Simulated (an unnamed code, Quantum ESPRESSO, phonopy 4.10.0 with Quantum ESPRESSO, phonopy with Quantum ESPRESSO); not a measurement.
## Praseodymium (P6_3/mmc): zone-centre modes from displaced atoms

Is this structure of Praseodymium (P6_3/mmc) stable at the zone centre?

Method: DFT PBE, scalar-relativistic, plane waves, PseudoDojo norm-conserving, 4f in core pseudopotentials (first level), in Quantum ESPRESSO 7.5.

Report form: the programs' logs are mostly left out.

### Step 1. The starting structure

It takes space group P6_3/mmc (No. 194, hexagonal). Conventional cell: a = 3.673 Å, b = 3.673 Å, c = 11.835 Å, α = 90.00°, β = 90.00°, γ = 120.00°. Nearest to Pr lie 12 Pr at 3.64 to 3.67 Å. Pr has 12 Pr at 3.64 to 3.67 Å nearest.

### Step 2. A probe with smearing

A cheap run with smearing and empty bands tells whether the crystal has a gap, which sets the smearing width and the k meshes later on.

This step: DFT PBE, scalar-relativistic, plane waves, norm-conserving pseudopotentials, 4f in core (unnamed code).

Input file input.yaml:

```yaml
crystal:
  lattice:
    - [3.6725, 0.0, 0.0]
    - [-1.83625, 3.1804783, 0.0]
    - [0.0, 0.0, 11.8354]
  atoms:
    - { symbol: Pr, position: [0.0, 0.0, 0.0] }
    - { symbol: Pr, position: [0.0, 0.0, 0.5] }
    - { symbol: Pr, position: [0.33333333, 0.66666667, 0.75] }
    - { symbol: Pr, position: [0.66666667, 0.33333333, 0.25] }
kpoints:
  mp_grid: { grid: [6, 6, 2] }
hamiltonian:
  xc: pbe
  pseudopotentials:
    kind: nc
    paw: { Pr: "pseudopotentials/pbe/nc/lanthanide_3plus/Pr.nc.paw" }
scf:
  occupations: { method: gaussian, width: 0.1 }
output:
  forces: true
  stress: true
  eigenvalues: true
```

Started as:

```bash
dft run input.yaml --threads 4 --pin off --max-ram 9216MiB --backend cpu --events-out ev --progress --plain --runs-dir out
```

It took 1.3 s on 4 threads of Arm Neoverse V1, shared host; peak memory 0.47 GiB; 4.8 s of CPU time.

Numbers from this step:

| Property | Result |
| --- | --- |
| pressure | 1.857 GPa |
| volume per atom | 34.56 Å³ |
| gap on the k-mesh | 0 eV |

No gap opens on this mesh, so smearing is kept; the start stands at 1.9 GPa.

### Step 3. The level's own cell, Quantum ESPRESSO PBE

A level has its own equilibrium cell, which is sought here. Plane waves with 4f in core potentials: the basis doesn't move with the atoms and converges with the cutoff.

This step: DFT PBE, scalar-relativistic, plane waves, PseudoDojo norm-conserving, 4f in core pseudopotentials (Quantum ESPRESSO 7.5).

Input file relax.py:

```python
import os
import numpy as np
from ase.io import read, write
from ase.calculators.espresso import Espresso, EspressoProfile
from ase.constraints import FixSymmetry
from ase.optimize import BFGS
from ase.filters import FrechetCellFilter

def calculator(label):
    return Espresso(profile=EspressoProfile(command='mpirun -n 4 pw.x -nk 4', pseudo_dir=os.path.abspath('pseudo')), directory=label,
                    pseudopotentials={'Pr': 'Pr.upf'}, kpts=(15, 15, 4),
                    input_data=dict(ecutwfc=50.0, ecutrho=200.0, occupations='smearing', smearing='fd', degauss=0.00735, conv_thr=1e-10,
                                    mixing_beta=0.7, electron_maxstep=200, tprnfor=True, tstress=True, disk_io='none'))

atoms = read('POSCAR')
atoms.set_constraint(FixSymmetry(atoms, symprec=1e-3))
atoms.calc = calculator('relax')
opt = BFGS(FrechetCellFilter(atoms), trajectory='relax.traj')
if not opt.run(fmax=0.002, steps=80):
    raise RuntimeError('relaxation not converged')
print('cell', atoms.cell.cellpar().round(4), 'volume per atom', round(atoms.get_volume() / len(atoms), 4))
```

Input file POSCAR:

```
Pr
 1.0000000000000000
     3.6724999999999999    0.0000000000000000    0.0000000000000000
    -1.8362499999999999    3.1804782999999999    0.0000000000000000
     0.0000000000000000    0.0000000000000000   11.8353999999999999
 Pr 
   4
Direct
  0.0000000000000000  0.0000000000000000  0.0000000000000000
  0.0000000000000000  0.0000000000000000  0.5000000000000000
  0.3333333299999999  0.6666666699999999  0.7500000000000000
  0.6666666700000000  0.3333333299999999  0.2500000000000000
```

Started as:

```bash
python relax.py
```

Relaxation path:

| step | energy less that of the first step (eV) | volume (Å³) |
| --- | --- | --- |
| 1 | 0.0000 | 138.24 |
| 2 | -0.0052 | 138.77 |
| 3 | -0.0331 | 144.68 |
| 4 | -0.0331 | 144.82 |

| conventional cell, symmetrised | before | after | change |
| --- | --- | --- | --- |
| a (Å) | 3.673 | 3.730 | +1.6 % |
| b (Å) | 3.673 | 3.730 | +1.6 % |
| c (Å) | 11.835 | 12.018 | +1.5 % |
| volume (Å³/atom) | 34.56 | 36.20 | +4.8 % |

The relaxed structure:

```
Pr
1.0
     3.73021    0.00000    0.00000
    -1.86510    3.23045    0.00000
     0.00000    0.00000   12.01786
Pr
4
Direct
  0.00000 0.00000 0.00000
  0.00000 0.00000 0.50000
  0.33333 0.66667 0.75000
  0.66667 0.33333 0.25000
```

Numbers from this step:

```yaml
volume_per_atom: 36.20 Å³
```

The cutoff is raised for this step, since the stress converges more slowly than the forces and a low one would shrink the cell.

### Step 4. Displaced cells, Quantum ESPRESSO PBE (own cell)

At the zone centre all cells move alike, so single atoms of the unit cell are moved, by 0.02 Å along the few directions that symmetry leaves unlike.

Input file forces.py:

```python
import os
import numpy as np
from ase.io import read, write
from ase.calculators.espresso import Espresso, EspressoProfile
from glob import glob

def calculator(label):
    return Espresso(profile=EspressoProfile(command='mpirun -n 4 pw.x -nk 4', pseudo_dir=os.path.abspath('pseudo')), directory=label,
                    pseudopotentials={'Pr': 'Pr.upf'}, kpts=(15, 15, 4),
                    input_data=dict(ecutwfc=44.0, ecutrho=176.0, occupations='smearing', smearing='fd', degauss=0.00735, conv_thr=1e-10,
                                    mixing_beta=0.7, electron_maxstep=200, tprnfor=True, tstress=False, disk_io='none'))

forces = []
for name in sorted(glob('POSCAR-*')):
    atoms = read(name, format='vasp')
    atoms.calc = calculator(name.replace('POSCAR', 'disp'))
    forces.append(atoms.get_forces())
    print(name, 'energy', round(atoms.get_potential_energy(), 6), 'eV  largest force', round(float(abs(forces[-1]).max()), 5), 'eV/A', flush=True)
np.save('forces.npy', np.array(forces))
```

Input file POSCAR:

```
Pr
 1.0000000000000000
     3.7302066132996239    0.0000000000000000    0.0000000000000000
    -1.8651033066498119    3.2304536884821893    0.0000000000000000
     0.0000000000000000    0.0000000000000000   12.0178627000000002
 Pr 
   4
Direct
  0.0000000000000000  0.0000000000000000  0.0000000000000000
  0.0000000000000000  0.0000000000000000  0.4999999999999999
  0.3333333333333333  0.6666666666666666  0.7499999999999999
  0.6666666666666665  0.3333333333333333  0.2500000000000000
```

Input file displace.py:

```python
import phonopy
from phonopy.interface.calculator import read_crystal_structure, write_supercells_with_displacements

cell, info = read_crystal_structure('POSCAR', interface_mode='vasp')
ph = phonopy.Phonopy(cell, supercell_matrix=[1, 1, 1], primitive_matrix='P')
ph.generate_displacements(distance=0.02)
write_supercells_with_displacements('vasp', ph.supercell, ph.supercells_with_displacements)
ph.save('phonopy_disp.yaml')
print(len(ph.supercells_with_displacements), 'displaced supercells of', len(ph.supercell), 'atoms')
```

Started as:

```bash
python displace.py
python forces.py
```

The largest force component is 0.051 eV/Å.

### Step 5. From forces to phonons, Quantum ESPRESSO PBE (own cell)

Forces over shifts give the constants, symmetry fills in the rest, and the drift of the forces is removed so that the acoustic modes vanish at Γ.

Input file phonons.py:

```python
import numpy as np
import phonopy

ph = phonopy.load('phonopy_disp.yaml', produce_fc=False, is_nac=False)
f = np.load('forces.npy')
ph.forces = f - f.mean(axis=1, keepdims=True)
ph.produce_force_constants()
ph.symmetrize_force_constants()
ph.run_qpoints([[0, 0, 0]])
print('THz', np.round(ph.qpoints.frequencies[0], 3))
ph.set_irreps([0, 0, 0], degeneracy_tolerance=0.05)
ph.show_irreps()
```

Started as:

```bash
python phonons.py
```

Numbers from this step:

```
highest optical zone-centre mode (no LO-TO term) : 90.11 cm⁻¹
lowest optical zone-centre mode                  : 36.55 cm⁻¹
```

No LO-TO term; unit eigenvectors of the mass-weighted matrix. Modes at Γ:

| mode | frequency (cm⁻¹) |
| --- | --- |
| 1 | 0.0 |
| 2 | 0.0 |
| 3 | 0.0 |
| 4 | 36.5 |
| 5 | 36.5 |
| 6 | 38.0 |
| 7 | 38.0 |
| 8 | 48.7 |
| 9 | 48.7 |
| 10 | 79.0 |
| 11 | 79.6 |
| 12 | 90.1 |

Displacements in mode 5 (36.5 cm⁻¹), the largest set to 1:
```
Pr1  0.01 -1.00  0.00
Pr2 -0.01  1.00  0.00
Pr3  0.00  0.00  0.00
Pr4  0.00  0.00  0.00
```

Displacements in mode 7 (38.0 cm⁻¹), the largest set to 1:
```
Pr1  0.00  0.00  0.00
Pr2  0.00  0.00  0.00
Pr3  1.00  0.59  0.00
Pr4 -1.00 -0.59  0.00
```

The lowest optical mode at Γ lies at 37 cm⁻¹.

### Step 6. Summary of results

| Quantity | Value |
| --- | --- |
| space group after relaxation | P6_3/mmc |
| highest optical zone-centre mode (no LO-TO term) (first level) | 90.1 cm⁻¹ |

**Reading.** With Quantum ESPRESSO PBE the optical modes of Praseodymium at the zone centre run from 37 to 90 cm⁻¹, so it is stable at Γ. These are harmonic frequencies at zero temperature: anharmonic shifts and linewidths and thermal expansion are left out. Spin-orbit coupling is left out, which can matter for the heavy elements here. In a metal the frequencies hang on the k mesh and the smearing, most of all near Kohn anomalies. The 4f electrons are frozen in the core as for a trivalent ion, so their moments and any magnetic order are left out.

[Host names and launcher messages were left out of these logs when they were recorded.]

[Logs are printed without paths, hosts, clocks, repeated set-up lines and the standing remarks that a program may print on its own settings, such as how far it seeks lower states.]

[Hosts, paths, dates, database ids (printed as entryN), source tags and the programs' standing remarks are cut or masked in the printed files.]
